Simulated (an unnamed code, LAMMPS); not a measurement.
## Ca2+ TFSI- in gamma-butyrolactone and dimethyl carbonate at 330 K (146 atoms): a reference run and its variants

Density of this cell: 1.56 g/cm³. The cell holds 146 atoms: 4 N, 8 S, 34 O, 32 C, 24 F, 42 H and 2 Ca. Its edges and angles: a = 12.462 Å, b = 12.462 Å, c = 12.462 Å, α = 90.0°, β = 90.0°, γ = 90.0°. 3 gamma-butyrolactone, 4 dimethyl carbonate, 2 Ca2+, 4 TFSI- placed at random, at 1.56 g/cm³; overlaps pushed apart, then 10 ps at 550 K with divalent ions of Li, Roberts, Chakravorty and Merz (J. Chem. Theory Comput. 9, 2733 (2013)); MMFF94 bonds, angles, torsions, charges and radii (Halgren, J. Comput. Chem. 17, 490 (1996)) in harmonic and 12-6 forms; charges of ions scaled by 0.8. Snapshot after 30 ps at 330 K and fixed volume.

Geometry: as built.

Reference run: Kohn-Sham DFT, PBE+D4, PAW (set soft_2), plane waves (unnamed code), cutoff 420 eV, Γ point, fermi-dirac smearing of 0.025 eV.

```
r.m.s. force component                           : 1.088 eV/Å
pressure                                         : 1.234 GPa
gap (highest filled to lowest empty level) : 3.66 eV
SCF cycles                                       : 11
time                                             : 16 s on 8 threads of Intel Xeon Platinum 8375C at 2.90GHz (Ice Lake), shared host
```

Variants, in no order:
A. functional RPBE+D4
B. cutoff 200 eV
C. r2SCAN+rVV10 (500 eV)

Q: Order the variants from the smallest to the largest r.m.s. change of the forces.

A, C, B.

| variant | Δ force, r.m.s. (meV/Å) | share of r.m.s. force (%) |
| --- | --- | --- |
| A. functional RPBE+D4 | 102 | 9.37 |
| C. r2SCAN+rVV10 (500 eV) | 245 | 22.5 |
| B. cutoff 200 eV | 715 | 65.7 |

[Logs are printed without paths, hosts, clocks, repeated set-up lines and the standing remarks that a program may print on its own settings, such as how far it seeks lower states.]

[Hosts, paths, dates, database ids (printed as entryN), source tags and the programs' standing remarks are cut or masked in the printed files.]

[The MMFF94 radii named for the starting cell were scaled by 0.96; in molecules described by MMFF94, hydrogen bound to N, O or S took a small fixed 12-6 site in their place.]
